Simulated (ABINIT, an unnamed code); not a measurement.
# How the form of the self-energy moves the gap of AlOCl (Pmmn), part 2 of 2

Wanted: the gap of AlOCl (Pmmn) under several approximations, with cost.

ABINIT 10.8.3; PBEsol and many-body steps on it, plane waves. Known limits of the many-body steps: not at the basis limit; coarse k mesh.

So far. Step 5 (G0W0, von der Linden-Horsch plasmon pole): Against G0W0 in ABINIT (4×4×2 mesh, 125 bands, screening to 141.5 eV, Godby-Needs plasmon pole), the gap moves by +0.186 eV. Step 6 (G0W0, Hybertsen-Louie plasmon pole): Against G0W0 in ABINIT (4×4×2 mesh, 125 bands, screening to 141.5 eV, Godby-Needs plasmon pole), the gap moves by +0.060 eV.

### 7. One-shot Hartree-Fock

This step: one-shot Hartree-Fock on PBEsol, plane waves, norm-conserving pseudopotentials.

Contents of run.abi:

```
acell 3*1.0 Angstrom
rprim 
  3.141440150000 0.000000000000 0.000000000000
  0.000000000000 3.619023340000 0.000000000000
  0.000000000000 0.000000000000 7.925986600000
ntypat 3
znucl 13 17 8
natom 6
typat 1 1 2 2 3 3
xred 
  0.500000000000 0.000000000000 0.896373420000
  0.000000000000 0.500000000000 0.103626580000
  0.000000000000 0.000000000000 0.685550880000
  0.500000000000 0.500000000000 0.314449120000
  0.500000000000 0.500000000000 0.951388750000
  0.000000000000 0.000000000000 0.048611250000
pp_dirpath "pseudos"
pseudos "Al.upf, Cl.upf, O.upf"
ecut 36
ngkpt 4 4 2
nshiftk 1
shiftk 0 0 0
kptopt 1
chksymbreak 0
istwfk *1
occopt 1
irdwfk 1
optdriver 4
nband 20
gwcalctyp 5
ecutsigx 36
symsigma 1
nkptgw 2
kptgw 
  0.5000000000 0.0000000000 0.0000000000
  0.0000000000 0.0000000000 0.0000000000
bdgw 
  15 18
  15 18
ixc_sigma 40
fftgw 31
indata_prefix "in"
outdata_prefix "out"
tmpdata_prefix "tmp"
```

Started as:

```bash
OMP_NUM_THREADS=1 mpirun -n 4 abinit run.abi > log
```

Numbers of over 12 decimals in the logs are rounded to 6 here.

The program printed:

```text
.Version 10.8.3 of ABINIT. v10.8.2 released Aug 2026.

 Symmetries : space group Pm m n (# 59); Bravais oP (primitive ortho.)
[... echo of the input left out ...]
== DATASET  1 ==================================================================
-   mpi_nproc: 4, omp_nthreads: 1 (-1 if OMP is not activated)

--- !DatasetInfo
iteration_state: {dtset: 1, }
dimensions: {natom: 6, nkpt: 18, mband: 20, nsppol: 1, nspinor: 1, nspden: 1, mpw: 6344, }
cutoff_energies: {ecut:  36.0, pawecutdg:  -1.0, }
[...]
Band     E0 <VxcDFT>   SigX SigC(E0)      Z dSigC/dE  Sig(E)    E-E0       E
[...]
17   7.944 -11.467  -6.713   0.000   1.000   0.000  -6.713   4.753  12.697
       18   9.101 -10.147  -4.895   0.000   1.000   0.000  -4.895   5.252  14.353

== END DATASET(S) ==============================================================
================================================================================

 -outvars: echo values of variables after computation  --------
           etotal      0.0000000000E+00
            nband          20
             nkpt          18
          spgroup          59
 [... the other variables as echoed above ...]

 Calculation completed.
```

Hardware: 4 MPI ranks of Arm Neoverse V1, shared host.

Numbers from this step:

| Property | Result |
| --- | --- |
| quasiparticle gap on the points computed | 15.00 eV |
| starting gap on the mesh | 5.750 eV |
| k of the valence top | 0.5, 0, 0 |
| k of the conduction bottom | 0, 0, 0 |
| least direct quasiparticle gap on the computed points | 15.08 eV |

Against G0W0 in ABINIT (4×4×2 mesh, 125 bands, screening to 141.5 eV, Godby-Needs plasmon pole), the gap moves by +6.357 eV.

### 8. Screening, 4×4×2 mesh, 125 bands, screening to 141.5 eV

This step: RPA screening on PBEsol, plane waves, norm-conserving pseudopotentials.

Changes to run.abi since step 7:

```diff
@@ -27,16 +27,14 @@
 irdwfk 1
-optdriver 4
-nband 20
-gwcalctyp 5
-ecutsigx 36
-symsigma 1
-nkptgw 2
-kptgw 
-  0.5000000000 0.0000000000 0.0000000000
-  0.0000000000 0.0000000000 0.0000000000
-bdgw 
-  15 18
-  15 18
-ixc_sigma 40
-fftgw 31
+optdriver 3
+nband 125
+ecuteps 5.2
+inclvkb 2
+awtr 1
+symchi 1
+gwcalctyp 2
+nfreqre 16
+freqremax 40 eV
+nfreqim 8
+spmeth 1
+nomegasf 120
 indata_prefix "in"
```

The program printed:

```text
.Version 10.8.3 of ABINIT. v10.8.2 released Aug 2026.

 Symmetries : space group Pm m n (# 59); Bravais oP (primitive ortho.)
[... echo of the input left out ...]
== DATASET  1 ==================================================================
-   mpi_nproc: 4, omp_nthreads: 1 (-1 if OMP is not activated)

--- !DatasetInfo
iteration_state: {dtset: 1, }
dimensions: {natom: 6, nkpt: 18, mband: 125, nsppol: 1, nspinor: 1, nspden: 1, mpw: 6344, }
cutoff_energies: {ecut:  36.0, pawecutdg:  -1.0, }
electrons: {nelect:   3.20000000E+01, charge:   0.00000000E+00, occopt:   1.00000000E+00, tsmear:   1.00000000E-02, }

 SCREENING: Calculation of the susceptibility and dielectric matrices

 Based on a program developped by R.W. Godby, V. Olevano, G. Onida, and L. Reining.
 Incorporated in ABINIT by V. Olevano, G.-M. Rignanese, and M. Torrent.
.Using double precision arithmetic ; gwpc =  8

[... cell and pseudopotentials left out ...]
--------------------------------------------------------------------------------

 ==== K-mesh for the wavefunctions ====
 Number of points in the irreducible wedge :    18
[... list of points left out ...]
 Together with  8 symmetry operations and time-reversal symmetry
 yields    32 points in the full Brillouin Zone.

 ==== Q-mesh for the screening function ====
 Number of points in the irreducible wedge :    18
[... list of points left out ...]
 Together with  8 symmetry operations and time-reversal symmetry
 yields    32 points in the full Brillouin Zone.

 setmesh: FFT mesh size selected  =    30x   30x   60
          total number of points  =        54000

 vcoul_init : cutoff-mode = AUXILIARY_FUNCTION
 q-points for optical limit:   1
     1)      0.000010    0.000020    0.000030

- screening: taking advantage of time-reversal symmetry
- Maximum band index for partially occupied states nbvw = 16
- Remaining bands to be divided among processors   nbcw = 109
- Number of bands treated by each node ~27

 Number of electrons calculated from density =   32.0000; Expected =   32.0000
 average of density, n =  0.052624
 r_s =    1.6554
 omega_plasma =   22.1282 [eV]

 calculating chi0 at frequencies [eV] :
  1    0.000000E+00    0.000000E+00
  2    2.666667E+00    0.000000E+00
  3    5.333333E+00    0.000000E+00
[...]
23    0.000000E+00    5.635660E+01
 24    0.000000E+00    7.935071E+01

--------------------------------------------------------------------------------
  q-point number  1        q = ( 0.000000, 0.000000, 0.000000) [r.l.u.]
--------------------------------------------------------------------------------
[... chi0 elements left out ...]
  [... further frequencies ...]

 No. of calculated frequencies >  15, stop printing
 For q-point:  0.000010 0.000020 0.000030
  dielectric constant =   2.8542
  dielectric constant without local fields =   3.3306

  Average fulfillment of the sum rule on Im[epsilon] for q-point    1 :     68.00  [%]
[... wings left out ...]
  q-point number  2        q = ( 0.250000, 0.000000, 0.000000) [r.l.u.]
--------------------------------------------------------------------------------
[... chi0 elements left out ...]
  [... further frequencies ...]

 No. of calculated frequencies >  15, stop printing
  Average fulfillment of the sum rule on Im[epsilon] for q-point    2 :     72.28  [%]

 [... 16 further q-points ...]
```

Numbers from this step:

```
ε∞ with local fields, on this mesh, along the program's q direction : 2.854
the same without local fields                                       : 3.331
plasma frequency                                                    : 22.13 eV
plane waves in the screening matrix                                 : 339
```

### 9. G0W0, contour deformation

This step: G0W0 on PBEsol, plane waves, norm-conserving pseudopotentials.

Changes to run.abi since step 8:

```diff
@@ -27,14 +27,16 @@
 irdwfk 1
-optdriver 3
+optdriver 4
 nband 125
+gwcalctyp 2
+ecutsigx 36
+symsigma 1
+nkptgw 2
+kptgw 
+  0.5000000000 0.0000000000 0.0000000000
+  0.0000000000 0.0000000000 0.0000000000
+bdgw 
+  15 18
+  15 18
 ecuteps 5.2
-inclvkb 2
-awtr 1
-symchi 1
-gwcalctyp 2
-nfreqre 16
-freqremax 40 eV
-nfreqim 8
-spmeth 1
-nomegasf 120
+irdscr 1
 indata_prefix "in"
```

The program printed:

```text
.Version 10.8.3 of ABINIT. v10.8.2 released Aug 2026.

 Symmetries : space group Pm m n (# 59); Bravais oP (primitive ortho.)
[... echo of the input left out ...]
== DATASET  1 ==================================================================
-   mpi_nproc: 4, omp_nthreads: 1 (-1 if OMP is not activated)

--- !DatasetInfo
iteration_state: {dtset: 1, }
dimensions: {natom: 6, nkpt: 18, mband: 125, nsppol: 1, nspinor: 1, nspden: 1, mpw: 6344, }
cutoff_energies: {ecut:  36.0, pawecutdg:  -1.0, }
[...]
Band     E0 <VxcDFT>   SigX SigC(E0)      Z dSigC/dE  Sig(E)    E-E0       E
[...]
18   9.101 -10.147  -4.895  -3.544   0.851  -0.176  -8.694   1.453  10.553
       18   0.000   0.000   0.000  -0.000   0.000   0.000  -0.000  -0.000  -0.000

== END DATASET(S) ==============================================================
================================================================================

 -outvars: echo values of variables after computation  --------
           etotal      0.0000000000E+00
            nband         125
             nkpt          18
          spgroup          59
 [... the other variables as echoed above ...]

 Calculation completed.
```

Numbers from this step:

```yaml
g0w0_gap_on_the_points_computed: 8.634 eV
starting_gap_on_the_mesh: 5.750 eV
k_of_the_valence_top: 0.5, 0, 0
k_of_the_conduction_bottom: 0, 0, 0
least_direct_g0w0_gap_on_the_computed_points: 8.677 eV
```

Against G0W0 in ABINIT (4×4×2 mesh, 125 bands, screening to 141.5 eV, Godby-Needs plasmon pole), the gap moves by −0.014 eV.

### 10. Side by side

```
                                     run   mesh  bands  screening cutoff (eV)  DFT gap (eV)  gap on the mesh (eV)  direct (eV)  ε∞ used
          G0W0, Godby-Needs plasmon pole  4×4×2    125                  141.5         5.750                 8.648        8.677     2.85
G0W0, von der Linden-Horsch plasmon pole  4×4×2    125                  141.5         5.750                 8.834        8.834     2.85
      G0W0, Hybertsen-Louie plasmon pole  4×4×2    125                  141.5         5.750                 8.708        8.711     2.85
                   one-shot Hartree-Fock  4×4×2      -                      -         5.750                15.005       15.081        -
               G0W0, contour deformation  4×4×2    125                  141.5         5.750                 8.634        8.677     2.85
```

### 11. What came out

```
G0W0, Godby-Needs plasmon pole           : 8.648 eV
G0W0, von der Linden-Horsch plasmon pole : 8.834 eV
G0W0, Hybertsen-Louie plasmon pole       : 8.708 eV
one-shot Hartree-Fock                    : 15.005 eV
G0W0, contour deformation                : 8.634 eV
known limits                             : not at the basis limit; coarse k mesh
```

**Reading.** G0W0, von der Linden-Horsch plasmon pole: +0.186 eV against G0W0, Godby-Needs plasmon pole. G0W0, Hybertsen-Louie plasmon pole: +0.060 eV against G0W0, Godby-Needs plasmon pole. One-shot Hartree-Fock: +6.357 eV against G0W0, Godby-Needs plasmon pole. G0W0, contour deformation: −0.014 eV against G0W0, Godby-Needs plasmon pole. Bare exchange alone opens the gap to 15.00 eV; against G0W0, correlation takes back 6.36 eV. Bands and cutoff are finite, so the gap is not at the basis limit. The miss can reach some tenths of an eV and take either sign; the mesh is an error of its own. In the G0W0 runs levels were corrected at 2 k points alone, so a gap called «on the mesh» is the least over those, and an edge elsewhere would be missed. The 4×4×2 mesh is coarse for this cell, which bears on the long-range parts of exchange and screening.

[Paths, hosts, dates, memory and timing lines, banners, echoed tables and standing remarks are left out of the program output.]

[Logs are printed without paths, hosts, clocks, repeated set-up lines and the standing remarks that a program may print on its own settings, such as how far it seeks lower states.]

[Runs of the session that timed out or met a known fault of the program may be left out.]

[Hosts, paths, dates, database ids (printed as entryN), source tags and the programs' standing remarks are cut or masked in the printed files.]

[G0W0 gaps are taken among the corrected bands and points alone; a level outside them can change the order at an edge.]

[Where the unnamed code stands beside ABINIT at settings called matched, ABINIT's density can come from a denser mesh and the files from another edition; pairs whose starting gaps differed by over 0.03 eV were left out, so agreement reads better than it is.]
